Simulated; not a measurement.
# Monolayer VOF2: surface electronic structure

Aim: the bands that angle-resolved photoemission would see on monolayer VOF2, and the vacuum level.

Method: DFT, r2SCAN+U, plane-wave PAW, default files, scalar-relativistic.

### Step 1. The starting structure

Symmetry: C2, No. 5, monoclinic system. The conventional cell has a = 10.115 Å, b = 3.732 Å, c = 3.085 Å, α = 90.00°, β = 107.03°, γ = 90.00°. Nearest to V lie 2 O at 1.68 to 2.05 Å and 4 F at 1.99 Å. F has 2 V at 1.99 Å nearest. Nearest to O lie 2 V at 1.68 to 2.05 Å. Farther neighbours and most contacts between anions are not listed.

Coordinates:

```cif
data_structure
_symmetry_space_group_name_H-M 'C2'
_symmetry_Int_Tables_number 5
_cell_length_a 10.1155
_cell_length_b 3.7319
_cell_length_c 3.0851
_cell_angle_alpha 90.000
_cell_angle_beta 107.033
_cell_angle_gamma 90.000
_cell_volume 111.35
loop_
_atom_site_label
_atom_site_type_symbol
_atom_site_symmetry_multiplicity
_atom_site_Wyckoff_symbol
_atom_site_fract_x
_atom_site_fract_y
_atom_site_fract_z
_atom_site_occupancy
V1 V 2 a 0.00000 0.96886 0.00000 1
F1 F 4 c 0.62899 0.52273 0.62381 1
O1 O 2 a 0.00000 0.51825 0.00000 1
```

### Step 2. The crystal that the slab is cut from

The crystal itself, as given and without relaxation, is the reference for what the surface changes.

Contents of input.yaml:

```yaml
crystal:
  lattice:
    - [5.057731179, -1.8659330577, 0.0]
    - [5.057731179, 1.8659330577, 0.0]
    - [-0.9037214235, 0.0, 2.9498066223]
  atoms:
    - { symbol: V, position: [0.0311365, 0.9688635, 0.0], spin: 2.0 }
    - { symbol: F, position: [0.10626125, 0.15171925, 0.62381475] }
    - { symbol: F, position: [0.84828075, 0.89373875, 0.37618525] }
    - { symbol: O, position: [0.4817535, 0.5182465, 0.0] }
magnetization:
  spin_polarized: true
kpoints:
  mp_grid: { grid: [8, 8, 10] }
scf:
  occupations: { method: fermi_dirac, width: 0.02 }
  n_extra_bands: 12
hamiltonian:
  xc: r2scan
  pseudopotentials: { kind: paw }
  hubbard: [{ species: V, l: d, u_eff: 1.6 }]
output:
  forces: true
  stress: true
  efg: { contact_densities: true }
  dos:
    projected: true
    de: 0.05
    e_range: [-30, 12]
    nscf_kmesh: { grid: [12, 12, 14] }
```

Launch:

```
$ dft run input.yaml --threads 2 --pin off --max-ram 4096MiB --backend cpu --events-out ev --progress --plain --runs-dir out
```

Numbers of over 12 decimals in the logs are rounded to 6 here.

The program printed:

```text
V: projections on atomic orbitals take those of the free atom [Ne] 3s2 3p6 3d3 4s2, of charge +0.00 (hamiltonian.pseudopotentials.projection_atoms); the dataset's partial waves leave at most 5.8e-7 of an orbital's norm unspanned inside its sphere
F: projections on atomic orbitals take those of the free atom [He] 2s2 2p5, of charge +0.00 (hamiltonian.pseudopotentials.projection_atoms); the dataset's partial waves leave at most 1.6e-8 of an orbital's norm unspanned inside its sphere
O: projections on atomic orbitals take those of the free atom [He] 2s2 2p4, of charge +0.00 (hamiltonian.pseudopotentials.projection_atoms); the dataset's partial waves leave at most 1.9e-8 of an orbital's norm unspanned inside its sphere
scf.n_extra_bands = 12 over 17 filled bands (N_el = 33.0): the run solves 29 bands
Engine: dft, x86_64-unknown-linux-gnu
Pseudopotentials: kind: paw
Pseudopotential: V, paw, valence charge 13, recommended cutoff 500 eV (meta_gga), V.paw
Pseudopotential: F, paw, valence charge 7, recommended cutoff 500 eV (meta_gga), F.paw
Pseudopotential: O, paw, valence charge 6, recommended cutoff 500 eV (meta_gga), O.paw
Functional definition: r2SCAN
  parameter k0 = 0.174
  parameter k1 = 0.065
  parameter a1 = 4.9479
  exchange = r2scan_x(k0 = k0, k1 = k1, a1 = a1)
  correlation = r2scan_c
Crystal: 4 atoms, lattice volume = 55.677 Å³
Basis set: ecut = 500 eV, 1405 PW (Γ), exchange–correlation on 160×160×96 points (64 copies of the dense FFT grid, shifted against one another)
Bands: 29, of which v1, the nominal top of the filled ones, is band 17 counted from 1 (16 counted from 0)
Symmetry: 2 space group operations
Space group: C2 (ITA 5), of the structure as read, at distance tolerance 3.8e-5 Å
Magnetic group: BNS 5.13 (UNI 20), of the structure as read, at distance tolerance 3.8e-5 Å
k-points: 186 of 640 (time reversal used)
Non-local potential: V, projectors of the file, l = 0: 3, l = 1: 2, l = 2: 3, l = 3: 1
Non-local potential: F, projectors of the file, l = 0: 2, l = 1: 2, l = 2: 1
Non-local potential: O, projectors of the file, l = 0: 2, l = 1: 2, l = 2: 1
PAW form: soft (Blöchl's): semilocal exchange-correlation on the pseudo side does not see the compensation charge
PAW frozen core: V, regenerated for the run's functional (the file was generated under x = pbe(κ = 0.804, μ = 0.219515), c = pbe(β = 0.066725))
PAW frozen core: F, regenerated for the run's functional (the file was generated under x = pbe(κ = 0.804, μ = 0.219515), c = pbe(β = 0.066725))
PAW frozen core: O, regenerated for the run's functional (the file was generated under x = pbe(κ = 0.804, μ = 0.219515), c = pbe(β = 0.066725))
PAW one-centre angular grid: V, 590 points (default); XC on 160 Gauss nodes
PAW one-centre angular grid: F, 302 points (default); XC on 160 Gauss nodes
PAW one-centre angular grid: O, 302 points (default); XC on 160 Gauss nodes
Initial density: superposition of atomic densities (chi_scale 0.1, normalization cell, long waves kept (reshape's long-wave potential 0.17 eV rms))
Starting moments: Σ|m| = 2 μB on 1 of 4 sites
Initial wavefunctions: pseudopotential atomic-orbital guess
Functional: x = r2scan, c = r2scan; τ floored in thin density (d = 2e-4 eV/Å³)
SCF iter   1: F=—  HF=-5112.101979 eV  |F-HF|=—  |Δ(HF+E_count)|=         —  Δρ=1.87e-1 (↑1.87e-1 ↓1.29e-1)  dr2=6.71e1  dr2_τ=5.84e-1  dr2_m=7.23e-1  M=1.262 μB ∫|m|=2.950 μB  β_m=1.00  ethr=3.10e-3  ⟨swp⟩=6.1  Hψ=50072  notcnv=0  defer=37
preconditioner: auto → none  [metal: Δε(μ)=0.008 eV  Ē_g=18.602 eV  σ=0.020 eV  W_gap=0.10  n_scr=10 (ndim 8)  ℏωp=24.9 eV  f_vac=0.177  D(μ)=2.72/eV (n_scr^D=32)  sad-step TF]
SCF iter   2: F=—  HF=-5106.612629 eV  |F-HF|=—  |Δ(HF+E_count)|=    5.49e0  Δρ=7.96e-2 (↑7.96e-2 ↓4.06e-2)  dr2=4.47e0  dr2_τ=3.28e-1  dr2_m=8.76e-1  M=1.000 μB ∫|m|=1.669 μB  β_m=0.30  ethr=3.10e-3  ⟨swp⟩=3.3  Hψ=24304  notcnv=0  defer=2387  κ⁻¹=1.0e0(r=1)
SCF iter   3: F=—  HF=-5106.590743 eV  |F-HF|=—  |Δ(HF+E_count)|=   2.19e-2  Δρ=5.72e-2 (↑5.72e-2 ↓2.88e-2)  dr2=1.81e0  dr2_τ=8.11e-2  dr2_m=4.67e-1  M=1.000 μB ∫|m|=2.001 μB  β_m=1.00  ethr=3.10e-3  ⟨swp⟩=2.2  Hψ=20347  notcnv=0  defer=2648  κ⁻¹=9.1e-2(r=2)
SCF iter   4: F=—  HF=-5106.786820 eV  |F-HF|=—  |Δ(HF+E_count)|=   1.96e-1  Δρ=2.62e-2 (↑2.62e-2 ↓1.44e-2)  dr2=4.85e-1  dr2_τ=1.93e-2  dr2_m=3.15e-2  M=1.000 μB ∫|m|=1.750 μB  β_m=0.30  ethr=3.10e-3  ⟨swp⟩=2.0  Hψ=17455  notcnv=0  defer=2825  κ⁻¹=3.8e-3(r=3)
SCF iter   5: F=—  HF=-5106.921295 eV  |F-HF|=—  |Δ(HF+E_count)|=   1.34e-1  Δρ=1.12e-2 (↑1.12e-2 ↓6.85e-3)  dr2=4.06e-2  dr2_τ=2.83e-3  dr2_m=1.45e-2  M=1.000 μB ∫|m|=1.746 μB  β_m=1.00  ethr=1.47e-3  ⟨swp⟩=2.5  Hψ=17343  notcnv=0  defer=2824  κ⁻¹=1.8e-4(r=4)
SCF iter   6: F=—  HF=-5107.005829 eV  |F-HF|=—  |Δ(HF+E_count)|=   8.45e-2  Δρ=4.09e-3 (↑4.09e-3 ↓2.17e-3)  dr2=1.08e-2  dr2_τ=2.70e-4  dr2_m=1.64e-3  M=1.000 μB ∫|m|=1.683 μB  β_m=0.30  ethr=1.23e-4  ⟨swp⟩=2.1  Hψ=17444  notcnv=0  defer=2899  κ⁻¹=2.4e-5(r=5)
SCF iter   7: F=—  HF=-5107.043090 eV  |F-HF|=—  |Δ(HF+E_count)|=   3.73e-2  Δρ=3.00e-3 (↑3.00e-3 ↓1.45e-3)  dr2=3.48e-3  dr2_τ=7.21e-5  dr2_m=1.99e-3  M=1.000 μB ∫|m|=1.655 μB  β_m=1.20  ethr=3.26e-5  ⟨swp⟩=2.3  Hψ=13358  notcnv=0  defer=2899
Mixer restart at iter 7: flushing history
spin-set hold released at iteration 7 (site moments contracting): the magnetisation degrees of freedom join the quasi-Newton model from the next iteration; the mixer history was flushed
SCF iter   8: F=—  HF=-5107.059080 eV  |F-HF|=—  |Δ(HF+E_count)|=   1.60e-2  Δρ=1.18e-3 (↑9.99e-4 ↓1.18e-3)  dr2=4.46e-4  dr2_τ=6.39e-5  dr2_m=2.41e-4  M=1.000 μB ∫|m|=1.616 μB  β_m=1.20  ethr=1.05e-5  ⟨swp⟩=2.0  Hψ=13879  notcnv=0  defer=2899  κ⁻¹=1.0e0(r=1)
SCF iter   9: F=—  HF=-5107.075633 eV  |F-HF|=—  |Δ(HF+E_count)|=   1.66e-2  Δρ=1.79e-3 (↑1.79e-3 ↓4.74e-4)  dr2=2.28e-3  dr2_τ=5.90e-5  dr2_m=3.65e-4  M=1.000 μB ∫|m|=1.564 μB  β_m=1.20  ethr=1.35e-6  ⟨swp⟩=2.0  Hψ=18712  notcnv=0  defer=2893  κ⁻¹=6.0e-1(r=2)
SCF iter  10: F=—  HF=-5107.082996 eV  |F-HF|=—  |Δ(HF+E_count)|=   7.36e-3  Δρ=4.76e-4 (↑2.74e-4 ↓4.76e-4)  dr2=1.04e-4  dr2_τ=1.01e-5  dr2_m=2.52e-5  M=1.000 μB ∫|m|=1.522 μB  β_m=1.20  ethr=1.35e-6  ⟨swp⟩=2.0  Hψ=15893  notcnv=0  defer=2889  κ⁻¹=6.9e-2(r=3)
SCF iter  11: F=—  HF=-5107.084378 eV  |F-HF|=—  |Δ(HF+E_count)|=   1.38e-3  Δρ=3.19e-4 (↑3.19e-4 ↓2.27e-4)  dr2=3.41e-5  dr2_τ=2.32e-6  dr2_m=2.30e-5  M=1.000 μB ∫|m|=1.500 μB  β_m=1.20  ethr=3.16e-7  ⟨swp⟩=2.0  Hψ=15258  notcnv=0  defer=2889  κ⁻¹=2.8e-3(r=4)
SCF iter  12: F=—  HF=-5107.085373 eV  |F-HF|=—  |Δ(HF+E_count)|=   9.95e-4  Δρ=2.46e-4 (↑2.46e-4 ↓1.16e-4)  dr2=1.35e-5  dr2_τ=1.45e-6  dr2_m=1.46e-5  M=1.000 μB ∫|m|=1.481 μB  β_m=1.20  ethr=1.03e-7  ⟨swp⟩=2.2  Hψ=15066  notcnv=0  defer=2889  κ⁻¹=8.5e-4(r=5)
SCF iter  13: F=—  HF=-5107.085765 eV  |F-HF|=—  |Δ(HF+E_count)|=   3.93e-4  Δρ=6.99e-5 (↑6.99e-5 ↓5.60e-5)  dr2=1.59e-6  dr2_τ=1.61e-7  dr2_m=1.33e-6  M=1.000 μB ∫|m|=1.463 μB  β_m=1.20  ethr=4.09e-8  ⟨swp⟩=2.8  Hψ=15366  notcnv=0  defer=2889  κ⁻¹=2.5e-4(r=6)
SCF iter  14: F=—  HF=-5107.085802 eV  |F-HF|=—  |Δ(HF+E_count)|=   3.70e-5  Δρ=3.16e-5 (↑3.16e-5 ↓2.01e-5)  dr2=3.87e-7  dr2_τ=3.17e-8  dr2_m=1.44e-7  M=1.000 μB ∫|m|=1.458 μB  β_m=1.20  ethr=4.81e-9  ⟨swp⟩=2.6  Hψ=14539  notcnv=0  defer=2889  κ⁻¹=9.7e-5(r=7)
SCF iter  15: F=—  HF=-5107.085815 eV  |F-HF|=—  |Δ(HF+E_count)|=   1.28e-5  Δρ=1.13e-5 (↑1.13e-5 ↓1.05e-5)  dr2=4.38e-8  dr2_τ=3.94e-9  dr2_m=1.82e-8  M=1.000 μB ∫|m|=1.456 μB  β_m=1.20  ethr=3.03e-10  ⟨swp⟩=11.2  Hψ=62474  notcnv=0  κ⁻¹=1.2e-5(r=8)
SCF iter  16: F=—  HF=-5107.085818 eV  |F-HF|=—  |Δ(HF+E_count)|=   2.85e-6  Δρ=4.60e-6 (↑3.51e-6 ↓4.60e-6)  dr2=1.21e-8  dr2_τ=6.28e-10  dr2_m=2.76e-9  M=1.000 μB ∫|m|=1.455 μB  β_m=1.20  ethr=1.33e-10  ⟨swp⟩=5.1  Hψ=40165  notcnv=0  κ⁻¹=4.4e-6(r=8)
SCF iter  17: F=-5107.085819 eV  HF=-5107.085819 eV  |F-HF|=7.43e-8  |Δ(HF+E_count)|=   5.41e-7  Δρ=2.19e-6 (↑1.39e-6 ↓2.19e-6)  dr2=2.81e-9  dr2_τ=9.69e-11  dr2_m=7.92e-10  M=1.000 μB ∫|m|=1.455 μB  ethr=3.67e-11  ⟨swp⟩=4.6  Hψ=31439  notcnv=0
SCF 1 converged in 17 iterations: F = -5107.085819 eV  dr2 = 2.81e-9
  greatest PAW one-centre occupation: 1.000 electrons in one spin orbital (limit 2), on the V atom at site 0 (counted from 0), in its partial waves of l = 1
this state was not tested for a lower state beside it, because the mixer in use, unlike msr1, does not test its closes by its own steps (another_mixer; see scf.mixing.algorithm and scf.lower_state_search)
NSCF: frozen V_eff on 554 k-points
SCF converged after 17 iterations
Magnetization: 1.0000 μB (17.0000 up, 16.0000 down)
Absolute magnetization: 1.4555 μB (∫|ρ↑−ρ↓|, with the PAW one-centre terms)
Spin contamination: 0.0388 ħ² per cell (⟨S²⟩ above its minimum at these occupations)
Per-site moments (μB) at R_I (Å): [(0.829700, 0.693677), (0.0063027, 0.822484), (0.0063027, 0.822484), (-0.176125, 0.693677)]
Free energy (F): -5107.085819 eV
Harris-Foulkes:  -5107.085819 eV  (|F-HF|=7.43e-8)
Internal energy: -5107.085819 eV  (E = F + TS)
E sigma→0 (E₀):  -5107.085819 eV
Fermi energy:    3.291555 eV
--- Per-component energies (eV) ---
  E_band       = -480.291336
  E_kinetic    = 920.625121
  E_local      = -3607.649941  (includes V_loc(G=0)·N_el)
  E_nonlocal   = 142.933268
  E_hartree    = 1460.000919
  E_xc         = -356.237051
  E_vxc        = -519.355708  (∫ρ·V_xc dr)
  E_hubbard    = 1.229240  (on-site DFT+U / exact-exchange correction)
  E_vhub       = 0.024931  (the Hubbard potential's part of the band-sum identity)
  E_paw        = -1683.411702  (= ΣΔE_a)
  E_vpaw       = -373.358363  (= ΣTr[D̂ρ^β])
  E_aug_tail   = 0.003281  (compensation charges beyond the density's cutoff)
  E_vtau       = 36.485344  (kinetic-family band-sum trace: ∫τ·v_τ [+ j·A + Jᵃ·Aᵃ] dr)
  E_ewald      = -1984.218449
  E_core_change = -0.360505  (= ΣΔE_core)
  E_smearing   = -0.000000  (= −TS)
  E_closure    = -0.000000  (closes the sum)
  Σ components = -5107.085819   (vs F -5107.085819, Δ=0.00e0)
--- Forces (eV/Å), atoms counted from 1 ---
  atom   1  V      0.00000000    -1.27893802     0.00000000
  atom   2  F     -0.54034254    -0.08052748    -0.15945231
  atom   3  F      0.54034254    -0.08052748     0.15945231
  atom   4  O     -0.00000000     1.43997458    -0.00000000
  max |Σ_I F_I| component: 1.84e-5 eV/Å
--- Stress (GPa, compression-positive) ---
       -5.234023       0.000000       0.621654
        0.000000     -10.237067       0.000000
        0.621583       0.000000      -7.133719
  P = ⅓ Tr σ = -7.5349 GPa (-75.349 kbar)
--- PAW observables at the nuclei: V_zz in 10²¹ V/m², potentials from the cell's mean, atoms counted from 1 ---
  atom   1  V  V_zz =    +2.209084   η = 0.2777   by run symmetry: allowed
            electrostatic potential = -2682.011091 V   contact ρ = 65936.789172 e/Å³   contact ρ_s (e/Å³): all electrons -0.875313, valence +1.408914
  atom   2  F  V_zz =    -7.947147   η = 0.9019   by run symmetry: allowed
            electrostatic potential = -734.911299 V   contact ρ = 3120.865946 e/Å³   contact ρ_s (e/Å³): all electrons +0.050306, valence +0.070167
  atom   3  F  V_zz =    -7.947147   η = 0.9019   by run symmetry: allowed
            electrostatic potential = -734.911299 V   contact ρ = 3120.865946 e/Å³   contact ρ_s (e/Å³): all electrons +0.050306, valence +0.070167
  atom   4  O  V_zz =    -0.048545   η = 0.3687   by run symmetry: allowed
            electrostatic potential = -618.199288 V   contact ρ = 2154.712509 e/Å³   contact ρ_s (e/Å³): all electrons -0.283056, valence -0.674581
--- Band table (eV; the first three rows and the last of 372) ---
  k-point 0 ↑: bands = [... 13 lower, 0.7393, 0.9028, 1.5106, 2.2671, 4.3439, 4.5787, 5.7442, 7.2475, ... 8 higher]
  k-point 1 ↑: bands = [... 13 lower, 0.7446, 0.9304, 1.4172, 2.2528, 4.3397, 4.5426, 5.8002, 7.1685, ... 8 higher]
  k-point 2 ↑: bands = [... 13 lower, 0.6924, 0.9966, 1.1757, 2.2145, 4.3558, 4.4566, 5.8950, 6.9820, ... 8 higher]
  k-point 185 ↓: bands = [... 13 lower, 0.2304, 0.3645, 0.8844, 5.2540, 5.5697, 6.7521, 6.9077, 7.1477, ... 8 higher]
Occupation matrices written to <dir>
```

Elapsed: 1.8 min, on 2 threads of Intel Xeon 6975P-C (Granite Rapids), shared host; peak memory 1.7 GiB.

In the SCF lines HF is the Harris–Foulkes energy and dr2 the Hartree energy of the density residual, in eV; the loop may stop once dr2 is under the threshold and the program's other checks hold. Hψ counts applications of the Hamiltonian.

This step gave:

* free energy: -5107.0858 eV
* Fermi energy: 3.292 eV
* magnetization: 1.0000 μB
* absolute magnetization: 1.456 μB
* site moments: 0.8297, 0.006303, 0.006303, -0.1761 μB
* symmetry operations: 2
* pressure: -7.535 GPa
* gap on the k-mesh: 2.018 eV
* zero of energy: valence-band maximum
* share of occupied states in no projected shell: 0.0038 of the occupied states in the window

Simulated valence spectra by photon energy, shown to 13 eV, since a deeper line would dwarf them at some energies; the 100 % can be that line's tail at the edge; this run's widths, added to any smearing of the DOS itself: Gaussian 0.2 eV, Lorentzian 0.1 eV plus 0.08 an eV of depth. Intensity against binding energy, zero at the valence-band maximum; values in % of the maximum within 13 eV:

| binding energy (eV) | 21.2 eV | 150 eV | 1486.7 eV | 2984.3 eV | 5950 eV |
| --- | --- | --- | --- | --- | --- |
| -1.0 | 1.24 | 1.59 | 2.40 | 3.11 | 3.80 |
| -0.5 | 2.10 | 2.88 | 3.59 | 4.11 | 4.63 |
| 0.0 | 22.6 | 44.3 | 41.4 | 33.6 | 26.8 |
| 0.5 | 8.46 | 12.0 | 11.5 | 10.1 | 8.70 |
| 1.0 | 37.6 | 32.4 | 27.0 | 23.2 | 18.0 |
| 1.5 | 94.5 | 76.6 | 61.8 | 52.2 | 39.0 |
| 2.0 | 40.6 | 36.2 | 32.8 | 30.9 | 27.5 |
| 2.5 | 52.1 | 67.0 | 62.9 | 58.5 | 49.7 |
| 3.0 | 57.2 | 76.4 | 73.3 | 69.3 | 60.7 |
| 3.5 | 63.5 | 82.7 | 77.1 | 70.7 | 59.9 |
| 4.0 | 66.0 | 87.5 | 83.9 | 79.6 | 71.7 |
| 4.5 | 71.8 | 99.6 | 99.9 | 99.6 | 98.4 |
| 5.0 | 42.2 | 55.7 | 60.0 | 65.6 | 74.2 |
| 5.5 | 14.3 | 19.5 | 22.7 | 25.9 | 29.8 |
| 6.0 | 5.14 | 7.07 | 9.35 | 11.5 | 13.8 |
| 6.5 | 2.78 | 3.88 | 6.14 | 8.22 | 10.4 |
| 7.0 | 1.79 | 2.58 | 4.97 | 7.15 | 9.39 |
| 7.5 | 1.27 | 1.90 | 4.47 | 6.80 | 9.20 |
| 8.0 | 0.950 | 1.50 | 4.28 | 6.80 | 9.39 |
| 8.5 | 0.743 | 1.25 | 4.28 | 7.01 | 9.82 |
| 9.0 | 0.598 | 1.09 | 4.39 | 7.38 | 10.4 |
| 9.5 | 0.493 | 0.979 | 4.61 | 7.88 | 11.2 |
| 10.0 | 0.413 | 0.912 | 4.92 | 8.53 | 12.2 |
| 10.5 | 0.352 | 0.876 | 5.33 | 9.33 | 13.4 |
| 11.0 | 0.304 | 0.865 | 5.85 | 10.3 | 14.9 |
| 11.5 | - | 0.879 | 6.50 | 11.5 | 16.7 |
| 12.0 | - | 0.917 | 7.32 | 13.1 | 18.9 |
| 12.5 | - | 0.984 | 8.38 | 15.0 | 21.7 |

Recipe: projected DOS times atomic cross section and asymmetry factor (linear light, 0° from the polarisation), occupied states only, Fermi edge at 300 K, a Lorentzian width of 0.1 eV growing by 0.08 eV per eV of binding energy, and a resolution of 0.2 eV. Curves are cut 10 eV under the photon energy, above any shell that the free atom's threshold puts out of reach, or at the lower edge of the window: 11.2 eV at 21.2 eV, 24.9 eV at 150 eV, 24.9 eV at 1486.7 eV, 24.9 eV at 2984.3 eV and 24.9 eV at 5950 eV. Matrix elements of the solid and inelastic losses aren't modelled, nor non-dipole terms, which matter above 3 keV.

Share of each shell in the spectrum's area (%), by photon energy:

| shell | 21.2 eV | 150 eV | 1486.7 eV | 2984.3 eV | 5950 eV |
| --- | --- | --- | --- | --- | --- |
| V 4s | 0.0 | 0.1 | 1.0 | 1.6 | 2.5 |
| V 3d | 9.8 | 14.9 | 3.1 | 1.2 | 0.4 |
| F 2s | 0.0 | 19.4 | 63.9 | 70.1 | 73.0 |
| F 2p | 51.9 | 45.5 | 9.4 | 4.5 | 2.1 |
| O 2s | 0.0 | 8.1 | 20.6 | 21.6 | 21.6 |
| O 2p | 38.2 | 11.9 | 1.9 | 0.9 | 0.4 |

Cross sections used, in Mb an electron:

| shell | 21.2 eV | 150 eV | 1486.7 eV | 2984.3 eV | 5950 eV |
| --- | --- | --- | --- | --- | --- |
| V 4s | 0.075 | 0.013 | 2.5e-4 | 5.8e-5 | 1.2e-5 |
| V 3d | 2.0 | 0.22 | 1.4e-4 | 8.9e-6 | 4.7e-7 |
| F 2s | - | 0.17 | 0.0014 | 2.2e-4 | 3.0e-5 |
| F 2p | 2.0 | 0.16 | 1.3e-4 | 1.0e-5 | 6.9e-7 |
| O 2s | - | 0.15 | 9.4e-4 | 1.4e-4 | 1.8e-5 |
| O 2p | 2.7 | 0.098 | 6.3e-5 | 4.7e-6 | 3.1e-7 |

This run is spin-polarised, with a net moment of 1.00 μB a cell.

(Continued in part 2 of 4.)

[Logs are printed without paths, hosts, clocks, repeated set-up lines and the standing remarks that a program may print on its own settings, such as how far it seeks lower states.]

[Hosts, paths, dates, database ids (printed as entryN), source tags and the programs' standing remarks are cut or masked in the printed files.]

[Maps of the electrostatic potential energy from the program leave out the sawtooth potential of an applied field or a dipole correction, so their vacuum need not be flat; work functions include it.]
